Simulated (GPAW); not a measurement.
A computed Cl K-edge spectrum of one site in a crystal of Cl and Pd, with its zero at a photon energy of about 2806.8 eV (raw 2824.6 eV, less 17.8 eV of added terms; LDA puts this hole about 10 eV below PBE, itself good to a few eV). Method: GPAW, LDA, full core hole (charged cell) in a small cell, dipole transitions, broadening that rises with energy.

Energy from the lowest empty level; intensity scaled to a mean of 1 over the first 20 eV:

| E (eV) | intensity |
| --- | --- |
| -2.00 | 0.00 |
| -1.25 | 0.00 |
| -0.50 | 0.17 |
| 0.25 | 1.86 |
| 1.00 | 1.02 |
| 1.75 | 0.15 |
| 2.50 | 0.00 |
| 3.25 | 0.00 |
| 4.00 | 0.09 |
| 4.75 | 0.70 |
| 5.50 | 1.69 |
| 6.25 | 1.45 |
| 7.00 | 0.69 |
| 7.75 | 0.71 |
| 8.50 | 1.25 |
| 9.25 | 1.62 |
| 10.00 | 1.68 |
| 10.75 | 1.49 |
| 11.50 | 1.27 |
| 12.25 | 1.07 |
| 13.00 | 0.90 |
| 13.75 | 0.82 |
| 14.50 | 0.85 |
| 15.25 | 0.90 |
| 16.00 | 0.94 |
| 16.75 | 1.03 |
| 17.50 | 1.15 |
| 18.25 | 1.26 |
| 19.00 | 1.31 |
| 19.75 | 1.28 |
| 20.50 | 1.21 |
| 21.25 | 1.13 |
| 22.00 | 1.08 |
| 22.75 | 1.08 |
| 23.50 | 1.11 |
| 24.25 | 1.13 |
| 25.00 | 1.13 |
| 25.75 | 1.11 |
| 26.50 | 1.08 |
| 27.25 | 1.06 |
| 28.00 | 1.06 |
| 28.75 | 1.07 |
| 29.50 | 1.09 |
| 30.25 | 1.10 |
| 31.00 | 1.13 |
| 31.75 | 1.16 |

Question: What surroundings does the absorber have?

A K edge sees empty p states; the first features are Cl p mixed into the empty d states of the Pd neighbours, and the broad ones above probably into the cations' higher empty bands. It is atom 3 of PdCl2 (P2_1/c), with 2 Pd at 2.32 Å (bent, 110°, site symmetry 1). Its main maxima below 24 eV lie at 0.4 eV (2.06), 5.8 eV (1.81), 9.8 eV (1.69) and 19.1 eV (1.31). A near-edge spectrum doesn't fix the structure by itself; it is matched against candidates. The mesh is coarse (0.34 Å⁻¹ between points), so small maxima may be mesh ripples. Lifetime broadening is put in by hand, and intensities beyond about 20 eV depend on it and on the partial waves. The structure is a computed Materials Project entry and may be a hypothetical form.

Wall times of the underlying runs (GPAW, LDA, PdCl2, cutoff 430 eV), all on 4 MPI ranks of Arm Neoverse V1, shared host:

| run | atoms | k-mesh | spectrum's k-mesh | empty bands | core hole | wall time |
| --- | --- | --- | --- | --- | --- | --- |
| SCF | 6 | 5×6×4 | – | – | – | 41 s |
| core-level spectrum | 12 | 3×3×3 | 3×3×3 | 187 | FCH | 4.8 min |

[Hosts, paths, dates, database ids (printed as entryN), source tags and the programs' standing remarks are cut or masked in the printed files.]

[Lists of maxima count a maximum above −3 eV only where it reaches 4 % of the highest in the window and stands out from its surroundings by 2 % of it (1.5 % where it reaches 55 %); shoulders and weaker maxima are passed over, and of the rest the first, up to two pre-edge ones and the few strongest are named.]
